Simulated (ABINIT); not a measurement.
# SnS2 (Berndtite-2T): a self-consistent loop beyond G0W0, cycle by cycle, part 2 of 3

Aim: iterate the self-energy on SnS2 (Berndtite-2T) and follow the gap from cycle to cycle.

ABINIT 10.8.3; PBEsol and many-body steps on it, plane waves. Known limits of the many-body steps: not at the basis limit; no spin-orbit coupling; coarse k mesh.

So far. Step 5 (evGW0, cycle 1): Against G0W0 in ABINIT (3×3×2 mesh, 98 bands, screening to 130.6 eV, Godby-Needs plasmon pole), the gap moves by +0.266 eV. This first cycle still uses the starting levels; it takes the full correction, at all points of the mesh, and its linearised value is 2.796 eV. Step 6 (evGW0, cycle 2): Against the cycle before, the gap moves by −0.168 eV.

The database entry behind the starting cell differs from later determinations by our own check (c about 0.5 % short), so it need not match the best structure at ambient conditions.

## (7) evGW0, cycle 3

Level of this step: evGW0 on PBEsol, plane waves, norm-conserving pseudopotentials (ABINIT).

The input, run.abi:

```
acell 3*1.0 Angstrom
rprim 
  3.639000000016 -0.000000000004 0.000000000000
  -1.819500000005 3.151466444388 0.000000000000
  0.000000000000 0.000000000000 5.868000000000
ntypat 2
znucl 50 16
natom 3
typat 1 2 2
xred 
  0.000000000000 0.000000000000 0.000000000000
  0.333333333333 0.666666666667 0.250000000000
  0.666666666667 0.333333333333 0.750000000000
pp_dirpath "pseudos"
pseudos "Sn.upf, S.upf"
ecut 38
ngkpt 3 3 2
nshiftk 1
shiftk 0 0 0
kptopt 1
chksymbreak 0
istwfk *1
occopt 1
irdwfk 1
optdriver 4
nband 98
gwcalctyp 10
ecutsigx 38
symsigma 1
nkptgw 6
kptgw 
  0.0000000000 0.0000000000 0.0000000000
  0.3333333333 0.0000000000 0.0000000000
  0.3333333333 0.3333333333 0.0000000000
  0.0000000000 0.0000000000 0.5000000000
  0.3333333333 0.0000000000 0.5000000000
  0.3333333333 0.3333333333 0.5000000000
bdgw 
  12 21
  12 21
  12 21
  12 21
  12 21
  12 21
ecuteps 4.8
irdscr 1
ppmodel 1
irdqps 1
indata_prefix "in"
outdata_prefix "out"
tmpdata_prefix "tmp"
```

The run is started by

```sh
$ OMP_NUM_THREADS=1 mpirun -n 8 abinit run.abi > log
```

The program printed:

```text
.Version 10.8.3 of ABINIT. v10.8.2 released Aug 2026.

 Symmetries : space group P-3 m 1 (#164); Bravais hP (primitive hexag.)
[... echo of the input left out ...]
== DATASET  1 ==================================================================
-   mpi_nproc: 8, omp_nthreads: 1 (-1 if OMP is not activated)

--- !DatasetInfo
iteration_state: {dtset: 1, }
dimensions: {natom: 3, nkpt: 6, mband: 98, nsppol: 1, nspinor: 1, nspden: 1, mpw: 5155, }
cutoff_energies: {ecut:  38.0, pawecutdg:  -1.0, }
[...]
.  kptgw no:  4; Maximum DeltaE = (   0.010   0.001) for band index:  1
.  kptgw no:  5; Maximum DeltaE = (   0.010   0.001) for band index: 10
.  kptgw no:  6; Maximum DeltaE = (  -0.007   0.000) for band index:  7

== END DATASET(S) ==============================================================
================================================================================

 -outvars: echo values of variables after computation  --------
           etotal      0.0000000000E+00
            nband          98
             nkpt           6
          spgroup         164
 [... the other variables as echoed above ...]

 Calculation completed.
```

It took 25 s on 8 MPI ranks of Arm Neoverse V1, shared host; peak memory 1.8 GiB.

This step gave:

```yaml
quasiparticle_gap_on_the_mesh: 2.916 eV
gap_of_the_density_functional_on_the_mesh: 1.819 eV
k_of_the_valence_top: 0, 0, 0
k_of_the_conduction_bottom: 0.3333, 0, 0.5
least_direct_quasiparticle_gap_on_the_computed_points: 2.986 eV
```

Against the cycle before, the gap moves by +0.022 eV.

## (8) evGW0, cycle 4

run.abi is that of step 7.

The program printed:

```text
.Version 10.8.3 of ABINIT. v10.8.2 released Aug 2026.

 Symmetries : space group P-3 m 1 (#164); Bravais hP (primitive hexag.)
[... echo of the input left out ...]
== DATASET  1 ==================================================================
-   mpi_nproc: 8, omp_nthreads: 1 (-1 if OMP is not activated)

--- !DatasetInfo
iteration_state: {dtset: 1, }
dimensions: {natom: 3, nkpt: 6, mband: 98, nsppol: 1, nspinor: 1, nspden: 1, mpw: 5155, }
cutoff_energies: {ecut:  38.0, pawecutdg:  -1.0, }
[...]
.  kptgw no:  4; Maximum DeltaE = (  -0.001   0.001) for band index:  1
.  kptgw no:  5; Maximum DeltaE = (  -0.001   0.001) for band index: 10
.  kptgw no:  6; Maximum DeltaE = (  -0.004   0.004) for band index:  2

== END DATASET(S) ==============================================================
================================================================================

 -outvars: echo values of variables after computation  --------
           etotal      0.0000000000E+00
            nband          98
             nkpt           6
          spgroup         164
 [... the other variables as echoed above ...]

 Calculation completed.
```

The job ended after 25 s (8 MPI ranks; peak memory 1.8 GiB; 3.4 min of CPU time).

Numbers from this step:

```yaml
quasiparticle_gap_on_the_mesh: 2.913 eV
gap_of_the_density_functional_on_the_mesh: 1.819 eV
k_of_the_valence_top: 0, 0, 0
k_of_the_conduction_bottom: 0.3333, 0, 0.5
least_direct_quasiparticle_gap_on_the_computed_points: 2.983 eV
```

Against the cycle before, the gap moves by −0.003 eV.

## (9) Screening, 3×3×2 mesh, 98 bands, screening to 130.6 eV

This step: RPA screening on PBEsol, plane waves, norm-conserving pseudopotentials.

The input, run.abi:

```
acell 3*1.0 Angstrom
rprim 
  3.639000000016 -0.000000000004 0.000000000000
  -1.819500000005 3.151466444388 0.000000000000
  0.000000000000 0.000000000000 5.868000000000
ntypat 2
znucl 50 16
natom 3
typat 1 2 2
xred 
  0.000000000000 0.000000000000 0.000000000000
  0.333333333333 0.666666666667 0.250000000000
  0.666666666667 0.333333333333 0.750000000000
pp_dirpath "pseudos"
pseudos "Sn.upf, S.upf"
ecut 38
ngkpt 3 3 2
nshiftk 1
shiftk 0 0 0
kptopt 1
chksymbreak 0
istwfk *1
occopt 1
irdwfk 1
optdriver 3
nband 98
ecuteps 4.8
inclvkb 2
awtr 1
symchi 1
gwcalctyp 10
mbpt_sciss 1.135 eV
nqptdm 1
qptdm 
  0 0 0
indata_prefix "in"
outdata_prefix "out"
tmpdata_prefix "tmp"
```

The program printed:

```text
.Version 10.8.3 of ABINIT. v10.8.2 released Aug 2026.

 Symmetries : space group P-3 m 1 (#164); Bravais hP (primitive hexag.)
[... echo of the input left out ...]
== DATASET  1 ==================================================================
-   mpi_nproc: 8, omp_nthreads: 1 (-1 if OMP is not activated)

--- !DatasetInfo
iteration_state: {dtset: 1, }
dimensions: {natom: 3, nkpt: 6, mband: 98, nsppol: 1, nspinor: 1, nspden: 1, mpw: 5155, }
cutoff_energies: {ecut:  38.0, pawecutdg:  -1.0, }
electrons: {nelect:   3.40000000E+01, charge:   0.00000000E+00, occopt:   1.00000000E+00, tsmear:   1.00000000E-02, }

 SCREENING: Calculation of the susceptibility and dielectric matrices

 Based on a program developped by R.W. Godby, V. Olevano, G. Onida, and L. Reining.
 Incorporated in ABINIT by V. Olevano, G.-M. Rignanese, and M. Torrent.
.Using double precision arithmetic ; gwpc =  8

[... cell and pseudopotentials left out ...]
--------------------------------------------------------------------------------

 ==== K-mesh for the wavefunctions ====
 Number of points in the irreducible wedge :     6
[... list of points left out ...]
 Together with 12 symmetry operations and time-reversal symmetry
 yields    18 points in the full Brillouin Zone.

 ==== Q-mesh for the screening function ====
 Number of points in the irreducible wedge :     6
[... list of points left out ...]
 Together with 12 symmetry operations and time-reversal symmetry
 yields    18 points in the full Brillouin Zone.

 setmesh: FFT mesh size selected  =    24x   24x   45
          total number of points  =        25920

 vcoul_init : cutoff-mode = AUXILIARY_FUNCTION
 q-points for optical limit:   1
     1)      0.000010    0.000020    0.000030

 Dielectric matrix will be calculated only for some
 selected q points provided by the user through the input variables
 nqptdm and qptdm

- screening: taking advantage of time-reversal symmetry
- Maximum band index for partially occupied states nbvw = 17
- Remaining bands to be divided among processors   nbcw = 81
- Number of bands treated by each node ~10

 rdqps: reading QP wavefunctions of the previous step
        looking for file in_QPS
 file not found, 1st iteration initialized with KS eigenelements

 screening : performing a first self-consistency
 update of the energies in W by a scissor operator
 applying a scissor operator of [eV] :   1.135

 Number of electrons calculated from density =   34.0000; Expected =   34.0000
 average of density, n =  0.074868
 r_s =    1.4719
 omega_plasma =   26.3939 [eV]

 calculating chi0 at frequencies [eV] :
  1    0.000000E+00    0.000000E+00
  2    0.000000E+00    2.639395E+01

--------------------------------------------------------------------------------
  q-point number  1        q = ( 0.000000, 0.000000, 0.000000) [r.l.u.]
--------------------------------------------------------------------------------
[... chi0 elements left out ...]
 For q-point:  0.000010 0.000020 0.000030
  dielectric constant =   9.5282
  dielectric constant without local fields =  10.8937

  Average fulfillment of the sum rule on Im[epsilon] for q-point    1 :     58.86  [%]
[... wings left out ...]
== END DATASET(S) ==============================================================
================================================================================

 -outvars: echo values of variables after computation  --------
           etotal      0.0000000000E+00
            nband          98
             nkpt           6
          spgroup         164
 [... the other variables as echoed above ...]

 Calculation completed.
```

Run time: 6 s. Hardware: 8 MPI ranks; peak memory 1.1 GiB; 48 s of CPU time.

Numbers from this step:

* ε∞ with local fields, on this mesh, along the program's q direction: 9.528
* the same without local fields: 10.89
* plasma frequency: 26.39 eV
* plane waves in the screening matrix: 245

This screening uses the functional's bands under a rigid shift, the mean opening of the cycle before.

## (10) Screening, 3×3×2 mesh, 98 bands, screening to 130.6 eV

This step: RPA screening on PBEsol from quasiparticle energies, plane waves, norm-conserving pseudopotentials.

run.abi, as its differences from that of step 9:

```diff
@@ -30,7 +30,11 @@
 symchi 1
+irdqps 1
 gwcalctyp 10
-mbpt_sciss 1.135 eV
-nqptdm 1
+nqptdm 5
 qptdm 
-  0 0 0
+  0.3333333333 0.0000000000 0.0000000000
+  0.3333333333 0.3333333333 0.0000000000
+  0.0000000000 0.0000000000 0.5000000000
+  0.3333333333 0.0000000000 0.5000000000
+  0.3333333333 0.3333333333 0.5000000000
 indata_prefix "in"
```

The input, mrgscr.stdin:

```
2
merged
q0_SCR
out_SCR
1
```

The run is started by

```sh
$ OMP_NUM_THREADS=1 mpirun -n 8 abinit run.abi > log; mrgscr < mrgscr.stdin
```

The program printed:

```text
.Version 10.8.3 of ABINIT. v10.8.2 released Aug 2026.

 Symmetries : space group P-3 m 1 (#164); Bravais hP (primitive hexag.)
[... echo of the input left out ...]
== DATASET  1 ==================================================================
-   mpi_nproc: 8, omp_nthreads: 1 (-1 if OMP is not activated)

--- !DatasetInfo
iteration_state: {dtset: 1, }
dimensions: {natom: 3, nkpt: 6, mband: 98, nsppol: 1, nspinor: 1, nspden: 1, mpw: 5155, }
cutoff_energies: {ecut:  38.0, pawecutdg:  -1.0, }
[...]
q-point number  1        q = ( 0.333333, 0.000000, 0.000000) [r.l.u.]
--------------------------------------------------------------------------------
[... chi0 elements left out ...]
  Average fulfillment of the sum rule on Im[epsilon] for q-point    2 :     63.23  [%]

--------------------------------------------------------------------------------
  q-point number  2        q = ( 0.333333, 0.333333, 0.000000) [r.l.u.]
--------------------------------------------------------------------------------
[... chi0 elements left out ...]
  Average fulfillment of the sum rule on Im[epsilon] for q-point    3 :     60.08  [%]

 [... 3 further q-points ...]
```

It took 8.2 s on 8 MPI ranks; peak memory 1.2 GiB; 65 s of CPU time.

This step gave:

```yaml
plasma_frequency: 26.39 eV
plane_waves_in_the_screening_matrix: 245
```

This screening reads the quasiparticle levels of the cycle before.

## (11) evGW, cycle 1

This step: evGW on PBEsol, plane waves, norm-conserving pseudopotentials.

run.abi, as its differences from that of step 10:

```diff
@@ -24,12 +24,10 @@
 irdwfk 1
-optdriver 3
+optdriver 4
 nband 98
-ecuteps 4.8
-inclvkb 2
-awtr 1
-symchi 1
-irdqps 1
 gwcalctyp 10
-nqptdm 5
-qptdm 
+ecutsigx 38
+symsigma 1
+nkptgw 6
+kptgw 
+  0.0000000000 0.0000000000 0.0000000000
   0.3333333333 0.0000000000 0.0000000000
@@ -39,2 +37,13 @@
   0.3333333333 0.3333333333 0.5000000000
+bdgw 
+  12 21
+  12 21
+  12 21
+  12 21
+  12 21
+  12 21
+ecuteps 4.8
+irdscr 1
+ppmodel 1
+irdqps 1
 indata_prefix "in"
```

The run is started by

```sh
$ OMP_NUM_THREADS=1 mpirun -n 8 abinit run.abi > log
```

The program printed:

```text
.Version 10.8.3 of ABINIT. v10.8.2 released Aug 2026.

 Symmetries : space group P-3 m 1 (#164); Bravais hP (primitive hexag.)
[... echo of the input left out ...]
== DATASET  1 ==================================================================
-   mpi_nproc: 8, omp_nthreads: 1 (-1 if OMP is not activated)

--- !DatasetInfo
iteration_state: {dtset: 1, }
dimensions: {natom: 3, nkpt: 6, mband: 98, nsppol: 1, nspinor: 1, nspden: 1, mpw: 5155, }
cutoff_energies: {ecut:  38.0, pawecutdg:  -1.0, }
[...]
.  kptgw no:  4; Maximum DeltaE = (   0.089   0.004) for band index:  1
.  kptgw no:  5; Maximum DeltaE = (   0.163   0.013) for band index:  1
.  kptgw no:  6; Maximum DeltaE = (   0.096  -0.001) for band index:  1

== END DATASET(S) ==============================================================
================================================================================

 -outvars: echo values of variables after computation  --------
           etotal      0.0000000000E+00
            nband          98
             nkpt           6
          spgroup         164
 [... the other variables as echoed above ...]

 Calculation completed.
```

It took 25 s on 8 MPI ranks; peak memory 1.8 GiB; 3.4 min of CPU time.

Numbers from this step:

- quasiparticle gap on the mesh: 3.070 eV
- gap of the density functional on the mesh: 1.819 eV
- k of the valence top: 0, 0, 0
- k of the conduction bottom: 0.3333, 0, 0.5
- least direct quasiparticle gap on the computed points: 3.144 eV

Against G0W0 in ABINIT (3×3×2 mesh, 98 bands, screening to 130.6 eV, Godby-Needs plasmon pole), the gap moves by +0.274 eV.

## (12) Screening, 3×3×2 mesh, 98 bands, screening to 130.6 eV

This step: RPA screening on PBEsol, plane waves, norm-conserving pseudopotentials.

The input, run.abi:

```
acell 3*1.0 Angstrom
rprim 
  3.639000000016 -0.000000000004 0.000000000000
  -1.819500000005 3.151466444388 0.000000000000
  0.000000000000 0.000000000000 5.868000000000
ntypat 2
znucl 50 16
natom 3
typat 1 2 2
xred 
  0.000000000000 0.000000000000 0.000000000000
  0.333333333333 0.666666666667 0.250000000000
  0.666666666667 0.333333333333 0.750000000000
pp_dirpath "pseudos"
pseudos "Sn.upf, S.upf"
ecut 38
ngkpt 3 3 2
nshiftk 1
shiftk 0 0 0
kptopt 1
chksymbreak 0
istwfk *1
occopt 1
irdwfk 1
optdriver 3
nband 98
ecuteps 4.8
inclvkb 2
awtr 1
symchi 1
gwcalctyp 10
mbpt_sciss 1.298 eV
nqptdm 1
qptdm 
  0 0 0
indata_prefix "in"
outdata_prefix "out"
tmpdata_prefix "tmp"
```

The program printed:

```text
.Version 10.8.3 of ABINIT. v10.8.2 released Aug 2026.

 Symmetries : space group P-3 m 1 (#164); Bravais hP (primitive hexag.)
[... echo of the input left out ...]
== DATASET  1 ==================================================================
-   mpi_nproc: 8, omp_nthreads: 1 (-1 if OMP is not activated)

--- !DatasetInfo
iteration_state: {dtset: 1, }
dimensions: {natom: 3, nkpt: 6, mband: 98, nsppol: 1, nspinor: 1, nspden: 1, mpw: 5155, }
cutoff_energies: {ecut:  38.0, pawecutdg:  -1.0, }
[...]
[... chi0 elements left out ...]
 For q-point:  0.000010 0.000020 0.000030
  dielectric constant =   9.2837
  dielectric constant without local fields =  10.5952

  Average fulfillment of the sum rule on Im[epsilon] for q-point    1 :     59.23  [%]
[... wings left out ...]
== END DATASET(S) ==============================================================
================================================================================

 -outvars: echo values of variables after computation  --------
           etotal      0.0000000000E+00
            nband          98
             nkpt           6
          spgroup         164
 [... the other variables as echoed above ...]

 Calculation completed.
```

Wall time 6 s (8 MPI ranks); peak memory 1.1 GiB; 47 s of CPU time.

This step gave:

* ε∞ with local fields, on this mesh, along the program's q direction: 9.284
* the same without local fields: 10.60
* plasma frequency: 26.39 eV
* plane waves in the screening matrix: 245

This screening uses the functional's bands under a rigid shift, the mean opening of the cycle before.

(Continued in part 3 of 3.)

[Paths, hosts, dates, memory and timing lines, banners, echoed tables and standing remarks are left out of the program output.]

[Logs are printed without paths, hosts, clocks, repeated set-up lines and the standing remarks that a program may print on its own settings, such as how far it seeks lower states.]

[Runs of the session that timed out or met a known fault of the program may be left out.]

[Hosts, paths, dates, database ids (printed as entryN), source tags and the programs' standing remarks are cut or masked in the printed files.]

[G0W0 gaps are taken among the corrected bands and points alone; a level outside them can change the order at an edge.]

[Where the unnamed code stands beside ABINIT at settings called matched, ABINIT's density can come from a denser mesh and the files from another edition; pairs whose starting gaps differed by over 0.03 eV were left out, so agreement reads better than it is.]
